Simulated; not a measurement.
# Rb2SiF6 (Fm-3m): V_F, q = −1, part 2 of 2

How does the lattice of Rb2SiF6 (Fm-3m) respond to V_F at charge −1, and which states lie at the filling edge? The model is a cell of 72 host atoms with 1 F taken out.

Plane-wave PAW DFT, PBEsol and LDA; relaxation and single points of a defect supercell at fixed charge in a uniform background.

So far: The starting structure; Geometry, PBEsol.

### 3. Single point

Level of this step: plane-wave PAW DFT, PBEsol; single point of a charged defect supercell on the structure relaxed with PBEsol.

This run also reports how far each state near the gap is spread.

Input file qm1.point/input.yaml:

```yaml
crystal:
  checkpoint: "../qm1.relax.run"
  host: checkpoint
total_charge: -1
basis:
  ecutwfc: 420
  xc_grid: 2
hamiltonian:
  xc: pbesol
kpoints:
  mp_grid: { grid: [1, 1, 1], shift: [0.25, 0.25, 0.25] }
scf:
  occupations: { method: fixed }
  max_iter: 60
output:
  forces: true
  eigenvalues: true
  charged_corrections:
    epsilon: 1.95
    static_epsilon: 5.53
    defect_position: [0.398113, 0.398113, 0.601887]
  eigenstates: { localisation: true }
  populations: true
  band_densities: [{ bands: [v1, v1] }, { bands: [c1, c1] }]
  write_density: true
  write_potential: true
  volumetric_format: npy
checkpoint:
  read: "../qm1.relax.run"
  write: "../qm1.point.run"
  compress: false
  write_wavefunctions: false
  write_every: 100000
```

Launch:

```sh
dft run input.yaml --threads 4 --pin off --max-ram 6594MiB --backend cpu --events-out ev --progress --plain --runs-dir out
```

Numbers of over 12 decimals in the logs are rounded to 6 here.

The program printed:

```text
[...]
crystal.checkpoint: the structure is that of <dir>, a `relax` run, at its step 7: its result, under pbesol at a charge of -1 e; 71 atoms read, 0 with a starting moment; crystal.structure_sha256 for this input is
[...]
Crystal: 71 atoms, lattice volume = 1191.930 Å³
Basis set: ecut = 420 eV, 23289 PW (Γ), exchange–correlation on 160×160×160 points (8 copies of the dense FFT grid, shifted against one another)
Bands: 324, of which v1, the nominal top of the filled ones, is band 253 counted from 1 (252 counted from 0)
Symmetry: 1 space group operations
[...]
k-points: 1
[...]
Stability of the state it starts from, as read at its close in the unpolarized treatment: not read negative (Ritz values of 1 − χ₀K, real part plus size of imaginary part, from 1.0 to 1.6, by its mixing steps under no symmetry)
[...]
SCF iter   1: F=—  HF=-94150.434719 eV  |F-HF|=—  |Δ(HF+E_count)|=         —  Δρ=7.82e-7  dr2=8.31e-9  ethr=5.19e-12  ⟨swp⟩=3.0  Hψ=788  notcnv=0
[...]
SCF iter   2: F=-94150.434719 eV  HF=-94150.434719 eV  |F-HF|=3.74e-9  |Δ(HF+E_count)|=   4.06e-9  Δρ=3.94e-7  dr2=3.35e-9  ethr=1.64e-12  ⟨swp⟩=8.0  Hψ=1701  notcnv=0
SCF 1 converged in 2 iterations: F = -94150.434719 eV  dr2 = 3.35e-9
[...]
SCF converged after 2 iterations
Free energy (F): -94150.434719 eV
[...]
Internal energy: -94150.434719 eV  (E = F + TS)
E sigma→0 (E₀):  -94150.434719 eV
Fermi energy:    5.805706 eV
[...]
--- Forces (eV/Å), atoms counted from 1 ---
  atom   1  Rb     0.00502202     0.00460842     0.00213998
  atom   2  Rb    -0.00001746     0.00038238     0.00078264
  [... 7 atoms left out ...]
  atom  10  Rb    -0.00464701    -0.00475795     0.00224200
  [... 10 atoms left out ...]
  atom  21  F      0.00013740    -0.00931764    -0.00463191
  [... 6 atoms left out ...]
  atom  28  Rb    -0.00500375     0.00472381     0.00287409
  [... 6 atoms left out ...]
  atom  35  F      0.00666552    -0.00003489    -0.00432132
  [... 7 atoms left out ...]
  atom  43  F     -0.01066052     0.00101982    -0.00642234
  [... 2 atoms left out ...]
  atom  46  Rb     0.00504061    -0.00487229     0.00296894
  [... 4 atoms left out ...]
  atom  51  F     -0.00030758     0.00859768    -0.00541265
  [... 6 atoms left out ...]
  atom  58  F      0.00353782     0.00234375     0.01650716
  [... 6 atoms left out ...]
  atom  65  Si     0.00264566     0.00059817     0.00610881
  [... 6 atoms left out ...]
  max |Σ_I F_I| component: 2.56e-5 eV/Å
--- Charged-cell corrections in eV (Makov–Payne, q = -1.000 e, ε = 1.950 of the electrons, 5.530 with the ions) ---
[...]
E_corr1          = +1.005796  (monopole, q²α_M/2εL)
  F Makov-Payne    = n/a  (the rows are of the electrons' constant alone; dft place-levels tells what screens the charge)
[...]
--- Band table (eV) ---
[...]
--- Löwdin populations: 71 sites ---
  site symbol       q [e]
     0     Rb      8.1687
     1     Rb      8.1281
  [... 7 atoms left out ...]
     9     Rb      8.1704
  [... 10 atoms left out ...]
    20      F      7.5917
  [... 6 atoms left out ...]
    27     Rb      8.1735
  [... 6 atoms left out ...]
    34      F      7.5921
  [... 7 atoms left out ...]
    42      F      7.5917
  [... 2 atoms left out ...]
    45     Rb      8.1735
  [... 4 atoms left out ...]
    50      F      7.5921
  [... 6 atoms left out ...]
    57      F      7.5524
  [... 6 atoms left out ...]
    64     Si      3.0931
  [... 6 atoms left out ...]
  spilling = 0.006173 (of n_electrons = 506.000000)
--- Band densities, each state counted as filled ---
  window                                       electrons  max residual (eV)  cut levels
  bands: [v1, v1]                               2.000000             1.2e-9           0
  bands: [c1, c1]                               2.000000             1.6e-4           0
```

The job ended after 22 s (4 threads of Intel Xeon Platinum 8488C (Sapphire Rapids), shared host; peak memory 2.2 GiB; 74 s of CPU time).

States next to the filling edge at the first k-point, on the run's own zero (eigenstates.tsv). The participation number counts the atoms that a state is spread over, of 71; bands count from 0.

```
spin  band  energy (eV)  occupation  participation  largest share on  share
both   247        1.007        2.00            4.6               F51   0.24
both   248        1.010        2.00            4.6               F35   0.24
both   249        1.445        2.00            4.2               F35   0.24
both   250        1.492        2.00            4.3               F58   0.39
both   251        1.494        2.00            4.3               F58   0.39
both   252        5.806        2.00            3.6              Si65   0.50
both   253        8.203        0.00           65.8               F59   0.02
both   254        9.274        0.00           61.4               F13   0.03
both   255        9.631        0.00           36.3              Si65   0.06
both   256        9.848        0.00           55.9              Rb46   0.03
both   257        9.898        0.00           45.7                F5   0.04
```

Under PBEsol at one point at (¼, ¼, ¼), the highest filled state is spread over 4 of 71 atoms, and the lowest empty one, 2.40 eV above it, is spread over 66 of 71 atoms.

Löwdin populations of the atoms near the centre, and their excess over far atoms of the same element, which can also hold differences between inequivalent host sites (the log counts sites from 0):

```
atom  distance from the centre (Å)  electrons  excess
Si65                          1.49      3.093   0.898
 F43                          2.56      7.592   0.063
 F51                          2.56      7.592   0.063
 F21                          2.57      7.592   0.063
 F35                          2.57      7.592   0.063
Rb46                          2.89      8.173   0.046
 Rb1                          2.90      8.169   0.041
Rb10                          2.90      8.170   0.043
```

Smooth density of the highest filled band in the ac plane at fractional y = 0.399, through the centre, with atoms of Rb and F within 0.45 Å of it.

Ten steps, logarithmic in the rise over the least value, from '0' (0.00 Å⁻³) to '9' (0.43 Å⁻³), each cell a mean:
```
0000000000011000000000000000000000
0000000000011100000000000000000000
0000100000000100000000000000000000
0000000000012100000000000000000000
0000000000001111000000000000000000
0000000011222100000000000000000000
0000000112334432100000000000000000
0000000112345555301112110000000000
0000000012456777643776531000000000
0000100012346788874798742100000000
0000000001235678986344232100000000
0000000000123567876410000000000000
0000000000001245553210000000000000
0000000000011012212784000000000000
0000000000001210001797410000000000
0000000000011011000027742000000000
0000000000011100000002432100000000
0000000000000100000000121100000000
0000000000000000000000000000000000
0000000000000000000000000000000000
0000000000000000000000000000000000
0000000000000100000000000000000000
0000000000000000000000000000000000
0000000000000000000000000000000000
```
Columns run along a (11.9 Å), rows up along c (11.9 Å). Atoms in or near the plane, at fractional coordinates: Rb at (0.38, 0.38), F at (0.40, 0.10), F at (0.10, 0.10), F at (0.10, 0.40), Rb at (0.38, 0.86), F at (0.10, 0.60), F at (0.10, 0.90), Rb at (0.86, 0.38), F at (0.90, 0.10), F at (0.60, 0.10), F at (0.61, 0.39), Rb at (0.87, 0.87), F at (0.90, 0.60), F at (0.61, 0.61) and more.

Smooth density of the lowest empty band in the ac plane at fractional y = 0.399, through the centre, with atoms of Rb and F within 0.45 Å of it.

Ten steps, logarithmic in the rise over the least value, from '0' (0.00 × 1e-2 Å⁻³) to '9' (2.09 × 1e-2 Å⁻³), each cell a mean:
```
2133234432122233332332344433233333
2379623431255313322797234323443234
3268731332257641332588424424676424
4433311333124542233223224443577523
5554333332201111234433344554345423
5555444332100110233444445555432224
4445544331001221122223445555444444
3223444432113444311111234444312344
2266224432224677642578523443137633
4279722443334688874589842343228972
5536631344334678986333321234323651
5554223444333467876301111223333223
3233344443212334543111122111123344
2379623432222222201674111102442234
3268842442365310111588620102466423
4433422443257630222159840111466523
4554444555434531233312320122124313
4555555555543222344432111233322223
4445555555544334444444333333333344
2112455555431134431123444433211233
2267434555414762322652344443125523
3279833455424896242798334554248962
4435631345442465255367424555425751
4443222344443222355532234455443212
```
Columns run along a (11.9 Å), rows up along c (11.9 Å). Atoms in or near the plane, at fractional coordinates: Rb at (0.38, 0.38), F at (0.40, 0.10), F at (0.10, 0.10), F at (0.10, 0.40), Rb at (0.38, 0.86), F at (0.10, 0.60), F at (0.10, 0.90), Rb at (0.86, 0.38), F at (0.90, 0.10), F at (0.60, 0.10), F at (0.61, 0.39), Rb at (0.87, 0.87), F at (0.90, 0.60), F at (0.61, 0.61) and more.

Electrostatic potential energy in the ac plane at fractional y = 0.399, through the centre, with atoms of Rb and F within 0.45 Å of it. With pseudopotentials it is smooth inside the atoms' cores, unlike the true potential.

Ten even steps from '0' (-70 eV) to '9' (10 eV), each cell a mean:
```
9878999999889999998789999988889999
9844699998755789997446999985336899
9964369998500158999643699984000489
9997679999720006899976799997200168
9999999999974225899999999999853478
9999999999998878899999999999998889
9999999999999999999999999999999999
9999999999999999999999999999999999
9854699999999999999545899999854689
9853369999999999989643599999963358
8886569999999999888886699999997568
8889999999999999988899999999999999
9878999999888999999899999988889999
9744699998632589999657999873247999
9963369998600037999633699972001689
9997679999840005899964589986100489
9999999999987446899999999999854689
9999999999999888999999999999998899
9999999999999999999999999999999999
9999999999999999999999999999999999
9754799999985468997547999999854699
9853369999995335898533699999953358
8886579999999756888865699999997568
8889999999999999988899999999999999
```
Columns run along a (11.9 Å; values clipped at the 3rd and 97th percentile), rows up along c (11.9 Å). Atoms in or near the plane, at fractional coordinates: Rb at (0.38, 0.38), F at (0.40, 0.10), F at (0.10, 0.10), F at (0.10, 0.40), Rb at (0.38, 0.86), F at (0.10, 0.60), F at (0.10, 0.90), Rb at (0.86, 0.38), F at (0.90, 0.10), F at (0.60, 0.10), F at (0.61, 0.39), Rb at (0.87, 0.87), F at (0.90, 0.60), F at (0.61, 0.61) and more.

### 4. Single point, LDA

LDA on the same structure is run to see how far the result rests on the functional, though not on the errors that semilocal functionals share.

Input file qm1.lda/input.yaml:

```yaml
crystal:
  checkpoint: "../qm1.relax.run"
  host: checkpoint
total_charge: -1
basis:
  ecutwfc: 420
  xc_grid: 2
hamiltonian:
  xc: lda
kpoints:
  mp_grid: { grid: [1, 1, 1], shift: [0.25, 0.25, 0.25] }
scf:
  occupations: { method: fermi_dirac, width: 0.01 }
  max_iter: 60
output:
  forces: true
  eigenvalues: true
  charged_corrections:
    epsilon: 1.95
    static_epsilon: 5.53
    defect_position: [0.398113, 0.398113, 0.601887]
checkpoint:
  write: "../qm1.lda.run"
  compress: false
  write_wavefunctions: false
  write_every: 100000
```

The program printed:

```text
[...]
Crystal: 71 atoms, lattice volume = 1191.930 Å³
Basis set: ecut = 420 eV, 23289 PW (Γ), exchange–correlation on 160×160×160 points (8 copies of the dense FFT grid, shifted against one another)
Bands: 324, of which v1, the nominal top of the filled ones, is band 253 counted from 1 (252 counted from 0)
Symmetry: 1 space group operations
[...]
k-points: 1
[...]
SCF iter   1: F=—  HF=-92997.444904 eV  |F-HF|=—  |Δ(HF+E_count)|=         —  Δρ=2.12e-2  dr2=4.88e0  ethr=1.77e-3  ⟨swp⟩=6.0  Hψ=1398  notcnv=0  defer=54
[...]
SCF iter   3: F=—  HF=-92995.819521 eV  |F-HF|=—  |Δ(HF+E_count)|=   1.41e-1  Δρ=2.44e-3  dr2=1.51e-1  ethr=9.40e-5  ⟨swp⟩=3.0  Hψ=492  notcnv=0  defer=32
[...]
--- Forces (eV/Å), atoms counted from 1 ---
  atom   1  Rb    -0.02578685    -0.02632796     0.02553015
  atom   2  Rb     0.00645467     0.00676700     0.00176822
  [... 7 atoms left out ...]
  atom  10  Rb     0.02646132     0.02658541     0.02461404
  [... 10 atoms left out ...]
  atom  21  F     -0.00023322     0.20370280    -0.00694031
  [... 6 atoms left out ...]
  atom  28  Rb     0.02569219    -0.02630474     0.02620815
  [... 6 atoms left out ...]
  atom  35  F     -0.20583188    -0.00047241    -0.00626228
  [... 7 atoms left out ...]
  atom  43  F      0.20233945     0.00065438    -0.00867821
  [... 2 atoms left out ...]
  atom  46  Rb    -0.02585631     0.02611325     0.02607050
  [... 4 atoms left out ...]
  atom  51  F     -0.00079636    -0.20397310    -0.00711508
  [... 6 atoms left out ...]
  atom  58  F      0.00329151     0.00211080    -0.27367815
  [... 6 atoms left out ...]
  atom  65  Si     0.00282609     0.00071979     0.34524859
  [... 6 atoms left out ...]
  max |Σ_I F_I| component: 7.47e-5 eV/Å
[...]
E_corr1          = +1.005796  (monopole, q²α_M/2εL)
[...]
--- Band table (eV) ---
[...]
[key lines of the parts left out:]
SCF converged after 10 iterations
Free energy (F): -92995.759425 eV
Fermi energy:    6.568435 eV
```

Run time: 30 s. Hardware: 4 threads; peak memory 2.1 GiB.

In the SCF lines HF is the Harris–Foulkes energy and dr2 the Hartree energy of the density residual, in eV; the loop may stop once dr2 is under the threshold and the program's other checks hold. Hψ counts applications of the Hamiltonian.

Under LDA at one point at (¼, ¼, ¼) the largest force component on this structure is 0.36 eV/Å, so it isn't at rest in these settings. Filled and empty levels lie 2.17 eV apart, against 2.40 eV under PBEsol at the same k-points.

From the caveats of place-levels on the PBEsol run of this state at one point at (¼, ¼, ¼), each cut to its opening words:

- charge −1: how wide its charge is, is not read beside other atoms or cores, and a band state would take no correction

### 5. Summary of results

```yaml
charge: −1
total_moment: none, the run has no spin polarisation
energy_gained_in_the_first_finished_relaxation_of_this_state_as_set_up: 2.08 eV, from the randomly displaced start
largest_displacement_from_the_ideal_sites_pbesol: 0.23 Å
atoms_nearest_to_the_centre_pbesol: Si 1.49, F 2.56, F 2.56, F 2.57, F 2.57, Rb 2.89, Rb 2.90, Rb 2.90, Rb 2.91 Å
correction_by_place_levels_image_charge_and_alignment_pbesol: 0.43 eV
highest_filled_state_at_the_first_k_point: spread over 4 of 71 atoms
lowest_empty_state_at_the_first_k_point: 2.40 eV above it, spread over 66 of 71 atoms
```

In words: At charge −1 the cell relaxes by 2.08 eV from its start (a figure that depends in part on that start) in its first finished relaxation; after the last one (PBEsol) atoms stand up to 0.23 Å from the ideal sites; at the first k-point the highest filled state is spread over 4 of 71 atoms and the lowest empty one lies 2.40 eV above it. place-levels (PBEsol) holds charge −1 at 0 μB, and puts (0/−1) at 6.13 eV above the valence top, with a gap of 7.26 eV. The energy fell by 2.082 eV from the randomly displaced start; against the sites as typed, Si65 ends farthest off, by 0.23 Å, once the mean shift is taken out. What this leaves open: one k-point off the zone centre stands for the whole zone; PBEsol makes the gap too small and tends to spread out bound carriers.

[Logs are printed without paths, hosts, clocks, repeated set-up lines and the standing remarks that a program may print on its own settings, such as how far it seeks lower states.]

[Hosts, paths, dates, database ids (printed as entryN), source tags and the programs' standing remarks are cut or masked in the printed files.]

[A defect's name tells the site on which it was built; relaxed atoms can leave that site.]

[For some hosts the program warned that the k-mesh of the response run may be too coarse for force constants and the static dielectric constant; such warnings are not shown here.]
